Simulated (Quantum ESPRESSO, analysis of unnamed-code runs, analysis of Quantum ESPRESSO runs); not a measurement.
# Reproducing a measured charge-transition level: Ti on the Ga site in GaAs (Quantum ESPRESSO), part 2 of 4

Aim: the charge-transition level of the Ti on the Ga site in GaAs, to be set beside the measurement. Set-up: PBE, JTH 2.0 PBE, 32-site cell, PBE lattice, k: the single point 1/4 1/4 1/4 then 2x2x2 shifted, dielectric constants 10.9 and 12.9 (handbook). The model is a cell of 32 host atoms with 1 Ga taken out and 1 Ti put in. The level is the Fermi energy at which two charge states have equal formation energy, after a correction for the images of the charge. Other potentials or another program check that the number doesn't hang on one set of files.

Quantum ESPRESSO 7.5; PBE, JTH 2.0 PBE, 32-site cell, PBE lattice, k: the single point 1/4 1/4 1/4 then 2x2x2 shifted, dielectric constants 10.9 and 12.9 (handbook).

So far: The structure; Relaxation, charge +1.

### Step 3. Single point, charge +1

The relaxed structure is kept, and the final numbers are taken at the final level and k-points.

This step: Quantum ESPRESSO plane-wave DFT, PBE, JTH 2.0 PBE potentials; single point of a defect supercell.

Contents of pw.in:

```
&CONTROL
  calculation = 'scf'
  prefix = 'pwscf'
  outdir = './tmp'
  pseudo_dir = './pseudo'
  tprnfor = .true.
  disk_io = 'low'
/
&SYSTEM
  ibrav = 0
  nat = 32
  ntyp = 3
  ecutwfc = 36
  ecutrho = 216
  nbnd = 227
  occupations = 'smearing'
  smearing = 'fd'
  degauss = 0.00073499
  tot_charge = 1
  nosym = .true.
/
&ELECTRONS
  conv_thr = 3d-08
  electron_maxstep = 100
  mixing_beta = 0.5
/
ATOMIC_SPECIES
Ga    69.7230 Ga.GGA_PBE-JTH.UPF
Ti    47.8670 Ti.GGA_PBE-JTH.UPF
As    74.9216 As.GGA_PBE-JTH.UPF
CELL_PARAMETERS angstrom
  -5.7429834146    5.7429834146   -5.7429834146
   5.7429834146    5.7429834146    5.7429834146
   5.7429834146   -5.7429834146   -5.7429834146
ATOMIC_POSITIONS crystal
Ga    -0.0031074966   -0.0021430357   -0.0031638827
Ga    -0.0032272153    0.2472443821    0.7469497399
Ga    -0.0000735873    0.4996052543    0.5022539671
[... 2 atom lines left out ...]
Ga     0.2493113245    0.2497232894    0.5021059237
Ti     0.2495202854    0.5000942316    0.2496389978
[... 1 atom line left out ...]
Ga     0.4992942083    0.0023173264    0.4994524689
Ga     0.5024404338    0.2508524391    0.2499041985
Ga     0.5020544951    0.5002311414    0.0000525187
Ga     0.4989589420    0.7492886664    0.7516923144
[... 6 atom lines left out ...]
As    -0.0007126946    0.5000706803    0.2494453285
[... 2 atom lines left out ...]
As     0.2494537772    0.2498735475    0.2496644949
As     0.2493764529    0.5000414393   -0.0005710368
[... 4 atom lines left out ...]
As     0.4999433210    0.7501353022    0.4998196675
[... 3 atom lines left out ...]
As     0.7497228004    0.7511943747    0.2495174962
K_POINTS automatic
2 2 2 1 1 1
```

Contents of pp_potential.in:

```
&INPUTPP
  prefix = 'pwscf'
  outdir = './tmp'
  filplot = 'potential.dat'
  plot_num = 11
/
&PLOT
  nfile = 1
  filepp(1) = 'potential.dat'
  iflag = 3
  output_format = 6
  fileout = 'potential.cube'
/
```

Started as:

```sh
$ OMP_NUM_THREADS=1 mpirun -n 4 pw.x -nk 2 -in pw.in > pw.out
$ OMP_NUM_THREADS=1 mpirun -n 4 pp.x -in pp_potential.in > pp_potential.out
```

Log:

```text
[banner, memory and clock lines left out]
          URL

     file Ga.GGA_PBE-JTH.UPF: wavefunction(s)  0S 4P 0P 3D 0D renormalized
     file Ti.GGA_PBE-JTH.UPF: wavefunction(s)  4S 3P 0P 3D 0D renormalized
     file As.GGA_PBE-JTH.UPF: wavefunction(s)  4S 0S 0P 3D 0D renormalized

     bravais-lattice index     =            0
     lattice parameter (alat)  =      18.7974  a.u.
     unit-cell volume          =    5112.9233 (a.u.)^3
     number of atoms/cell      =           32
     number of atomic types    =            3
     number of electrons       =       446.00
     number of Kohn-Sham states=          227
     kinetic-energy cutoff     =      36.0000  Ry
     charge density cutoff     =     216.0000  Ry
     scf convergence threshold =      3.0E-08
     mixing beta               =       0.5000
     number of iterations used =            8  plain     mixing
     Exchange-correlation= SLA PW PBX PBC
                           (   1   4   3   4   0   0   0)

     celldm(1)=  18.797369  celldm(2)=   0.000000  celldm(3)=   0.000000
     celldm(4)=   0.000000  celldm(5)=   0.000000  celldm(6)=   0.000000

     crystal axes: (cart. coord. in units of alat)
               a(1) = (  -0.577350   0.577350  -0.577350 )
               a(2) = (   0.577350   0.577350   0.577350 )
               a(3) = (   0.577350  -0.577350  -0.577350 )

     reciprocal axes: (cart. coord. in units 2 pi/alat)
               b(1) = (  0.000000  0.866025 -0.866025 )
               b(2) = (  0.866025  0.866025 -0.000000 )
               b(3) = (  0.866025  0.000000 -0.866025 )

     PseudoPot. # 1 for Ga read from file:
     Ga.GGA_PBE-JTH.UPF
     Pseudo is Projector augmented-wave + core cor, Zval = 13.0
     Generated using ATOMPAW code
     Shape of augmentation charge: BESSEL
     Using radial grid of 1052 points,  6 beta functions with:
                l(1) =   0
                l(2) =   0
                l(3) =   1
                l(4) =   1
                l(5) =   2
                l(6) =   2
     Q(r) pseudized with 0 coefficients

     PseudoPot. # 2 for Ti read from file:
     Ti.GGA_PBE-JTH.UPF
     Pseudo is Projector augmented-wave + core cor, Zval = 12.0
     Generated using ATOMPAW code
     Shape of augmentation charge: BESSEL
     Using radial grid of 1024 points,  6 beta functions with:
                l(1) =   0
                l(2) =   0
                l(3) =   1
                l(4) =   1
[...]
Q(r) pseudized with 0 coefficients

     PseudoPot. # 3 for As read from file:
     As.GGA_PBE-JTH.UPF
     Pseudo is Projector augmented-wave + core cor, Zval = 15.0
     Generated using ATOMPAW code
     Shape of augmentation charge: BESSEL
     Using radial grid of 1057 points,  6 beta functions with:
[...]
l(2) =   0
                l(3) =   1
                l(4) =   1
                l(5) =   2
                l(6) =   2
     Q(r) pseudized with 0 coefficients

     atomic species   valence    mass     pseudopotential
     Ga               13.00    69.72300     Ga( 1.00)
     Ti               12.00    47.86700     Ti( 1.00)
     As               15.00    74.92160     As( 1.00)

     No symmetry found

   Cartesian axes

     site n.     atom                  positions (alat units)
         1        Ga     tau(   1) = (  -0.0012698  -0.0012047   0.0023835  )
         2        Ga     tau(   2) = (   0.5758615  -0.2903683  -0.2866418  )
         3        Ga     tau(   3) = (   0.5784662  -0.0015717  -0.0014867  )
         4        Ga     tau(   4) = (   0.5789230   0.2904307   0.2907445  )
         5        Ga     tau(   5) = (   0.2887861  -0.2887078  -0.5777315  )
         6        Ga     tau(   6) = (   0.2901288  -0.0017732  -0.2896531  )
         7        Ti     tau(   7) = (   0.2887981   0.2886610   0.0005398  )
         8        Ga     tau(   8) = (   0.2909230   0.5785722   0.2909376  )
         9        Ga     tau(   9) = (   0.0014293   0.0012465  -0.5752888  )
        10        Ga     tau(  10) = (  -0.0009721   0.2906316  -0.2895367  )
        11        Ga     tau(  11) = (  -0.0010224   0.5786396  -0.0010830  )
        12        Ga     tau(  12) = (   0.5785177   0.2866863  -0.2894618  )
        13        Ga     tau(  13) = (  -0.2884126   0.2883170  -0.5763274  )
        14        Ga     tau(  14) = (  -0.2904890   0.5758916  -0.2868404  )
        15        Ga     tau(  15) = (   0.2886255   0.2885525  -0.5766004  )
        16        Ga     tau(  16) = (   0.2871297   0.5791653  -0.2897873  )
        17        As     tau(  17) = (   0.4322556  -0.4321720  -0.4331761  )
        18        As     tau(  18) = (   0.4323625  -0.1453436  -0.1433885  )
        19        As     tau(  19) = (   0.4331447   0.1442871   0.1451101  )
        20        As     tau(  20) = (   0.4329329   0.4324605   0.4346548  )
        21        As     tau(  21) = (   0.1451678  -0.1452655  -0.4333050  )
        22        As     tau(  22) = (   0.1443862   0.1441429  -0.1439015  )
        23        As     tau(  23) = (   0.1443918   0.4330063   0.1450512  )
        24        As     tau(  24) = (   0.7222234   0.1444750  -0.1435751  )
        25        As     tau(  25) = (  -0.1442355   0.1448550  -0.4325794  )
[...]
estimated scf accuracy    <       1.68352152 Ry

     iteration #  4     ecut=    36.00 Ry     beta= 0.50
     Davidson diagonalization with overlap
     ethr =  3.02E-04,  avg # of iterations =  2.2

     total energy              =  -10062.34328106 Ry
     estimated scf accuracy    <       0.98371978 Ry

     iteration #  5     ecut=    36.00 Ry     beta= 0.50
     Davidson diagonalization with overlap
     ethr =  2.21E-04,  avg # of iterations =  8.2

     total energy              =  -10062.39617876 Ry
     estimated scf accuracy    <       0.08331916 Ry

     iteration #  6     ecut=    36.00 Ry     beta= 0.50
     Davidson diagonalization with overlap
     ethr =  1.87E-05,  avg # of iterations =  8.0

     total energy              =  -10062.39886661 Ry
     estimated scf accuracy    <       0.01164790 Ry

     iteration #  7     ecut=    36.00 Ry     beta= 0.50
     Davidson diagonalization with overlap
     ethr =  2.61E-06,  avg # of iterations =  8.5

     total energy              =  -10062.40036655 Ry
     estimated scf accuracy    <       0.00044644 Ry

     iteration #  8     ecut=    36.00 Ry     beta= 0.50
     Davidson diagonalization with overlap
     ethr =  1.00E-07,  avg # of iterations =  5.0

     total energy              =  -10062.40045221 Ry
     estimated scf accuracy    <       0.00030394 Ry

     iteration #  9     ecut=    36.00 Ry     beta= 0.50
     Davidson diagonalization with overlap
     ethr =  6.81E-08,  avg # of iterations =  4.2

     total energy              =  -10062.40049807 Ry
     estimated scf accuracy    <       0.00009183 Ry

     iteration # 10     ecut=    36.00 Ry     beta= 0.50
     Davidson diagonalization with overlap
     ethr =  2.06E-08,  avg # of iterations =  5.8

     total energy              =  -10062.40050842 Ry
     estimated scf accuracy    <       0.00000775 Ry

     iteration # 11     ecut=    36.00 Ry     beta= 0.50
     Davidson diagonalization with overlap
     ethr =  1.74E-09,  avg # of iterations =  5.0

     total energy              =  -10062.40051001 Ry
     estimated scf accuracy    <       0.00000456 Ry

     iteration # 12     ecut=    36.00 Ry     beta= 0.50
     Davidson diagonalization with overlap
     ethr =  1.02E-09,  avg # of iterations =  4.0

     total energy              =  -10062.40051019 Ry
     estimated scf accuracy    <       0.00000066 Ry

     iteration # 13     ecut=    36.00 Ry     beta= 0.50
     Davidson diagonalization with overlap
     ethr =  1.48E-10,  avg # of iterations =  6.0

     total energy              =  -10062.40051038 Ry
     estimated scf accuracy    <       0.00000033 Ry

     iteration # 14     ecut=    36.00 Ry     beta= 0.50
     Davidson diagonalization with overlap
     ethr =  7.31E-11,  avg # of iterations =  5.2

     End of self-consistent calculation

          k = 0.4330 0.4330-0.4330 ( 18720 PWs)   bands (ev):

   -49.5844 -27.0960 -27.0955 -27.0952 -27.0950 -27.0946 -27.0943 -27.0942
   -27.0940 -27.0931 -27.0927 -27.0925 -27.0922 -27.0921 -27.0918 -27.0916
   -27.0914 -27.0913 -27.0910 -27.0910 -27.0908 -27.0906 -27.0905 -27.0904
   -27.0903 -27.0902 -27.0897 -27.0896 -27.0893 -27.0892 -27.0889 -27.0889
   -27.0884 -27.0883 -27.0881 -27.0879 -27.0873 -27.0843 -27.0840 -27.0835
   -27.0835 -27.0834 -27.0833 -27.0832 -27.0831 -27.0827 -27.0826 -27.0824
   -27.0824 -27.0822 -27.0821 -27.0820 -27.0818 -27.0811 -27.0811 -27.0808
   -27.0808 -27.0807 -27.0805 -27.0800 -27.0799 -27.0156 -27.0155 -27.0146
   -27.0146 -27.0136 -27.0136 -27.0129 -27.0128 -26.9834 -26.9827 -26.9819
   -26.9707 -26.9706 -26.9698 -26.9694 -26.9688 -26.9686 -26.9681 -26.9680
[...]
8.4785   9.2733   9.2759

          k = 0.0000 0.4330 0.0000 ( 18641 PWs)   bands (ev):

[...]
8.6267   8.9182   9.2310

          k = 0.0000 0.0000-0.4330 ( 18641 PWs)   bands (ev):

[...]
8.6266   8.9178   9.2318

          k =-0.4330 0.0000 0.0000 ( 18641 PWs)   bands (ev):

[...]
2.1955   2.8747   3.3871   3.3875   3.4274   4.4056   4.4170   4.5289
     4.5291   4.6499   5.0264   5.1996   5.2179   5.2184   5.6424   5.6569
     5.6573   5.7482   5.7576   5.7645   5.7651   5.8049   5.8052   5.8479
     5.8527   5.9889   6.0199   6.0203   6.4191   6.6286   6.6947   6.7239
     6.7245   6.8449   6.8862   6.8865   6.9247   7.3048   7.3053   8.4623
     8.6270   8.9190   9.2300

     the Fermi energy is     7.9917 ev

!    total energy              =  -10062.40051039 Ry
     total all-electron energy =    -10062.400510 Ry
     estimated scf accuracy    <       0.00000002 Ry
     smearing contrib. (-TS)   =       0.00000000 Ry
     internal energy E=F+TS    =  -10062.40051039 Ry

     The total energy is F=E-TS. E is the sum of the following terms:
     one-electron contribution =   -4680.09534270 Ry
     hartree contribution      =    1987.71140017 Ry
     xc contribution           =    -636.61930773 Ry
     ewald contribution        =   -3110.89269381 Ry
     one-center paw contrib.   =   -3622.50456633 Ry

     convergence has been achieved in  14 iterations

     Forces acting on atoms (cartesian axes, Ry/au):

     atom    1 type  1   force =    -0.00045873   -0.00073230    0.00098677
     atom    2 type  1   force =    -0.00021161   -0.00085379    0.00030780
     atom    3 type  1   force =     0.00056426   -0.00030036   -0.00007357
     atom    4 type  1   force =     0.00057781    0.00055062    0.00038927
     atom    5 type  1   force =     0.00006014    0.00011391    0.00059573
     atom    6 type  1   force =     0.00095201   -0.00058867   -0.00084706
     atom    7 type  2   force =     0.00000630   -0.00002333   -0.00003851
     atom    8 type  1   force =     0.00014728    0.00037170    0.00014629
     atom    9 type  1   force =     0.00077424    0.00022351    0.00103783
     atom   10 type  1   force =    -0.00060473    0.00059375   -0.00057984
[...]
atom   28 type  3   force =     0.00148086    0.00180164   -0.00159163
     atom   29 type  3   force =    -0.00071097    0.00211468    0.00089298
     atom   30 type  3   force =    -0.00082419   -0.00063709   -0.00212781
     atom   31 type  3   force =    -0.00083842    0.00074845    0.00207941
     atom   32 type  3   force =    -0.00061277   -0.00227143   -0.00103218

     Total force =     0.010785     Total SCF correction =     0.000623
```

[end of part 2 of 4]

[Logs are printed without paths, hosts, clocks, repeated set-up lines and the standing remarks that a program may print on its own settings, such as how far it seeks lower states.]

[Hosts, paths, dates, database ids (printed as entryN), source tags and the programs' standing remarks are cut or masked in the printed files.]

[For some hosts the program warned that the k-mesh of the response run may be too coarse for force constants and the static dielectric constant; such warnings are not shown here.]
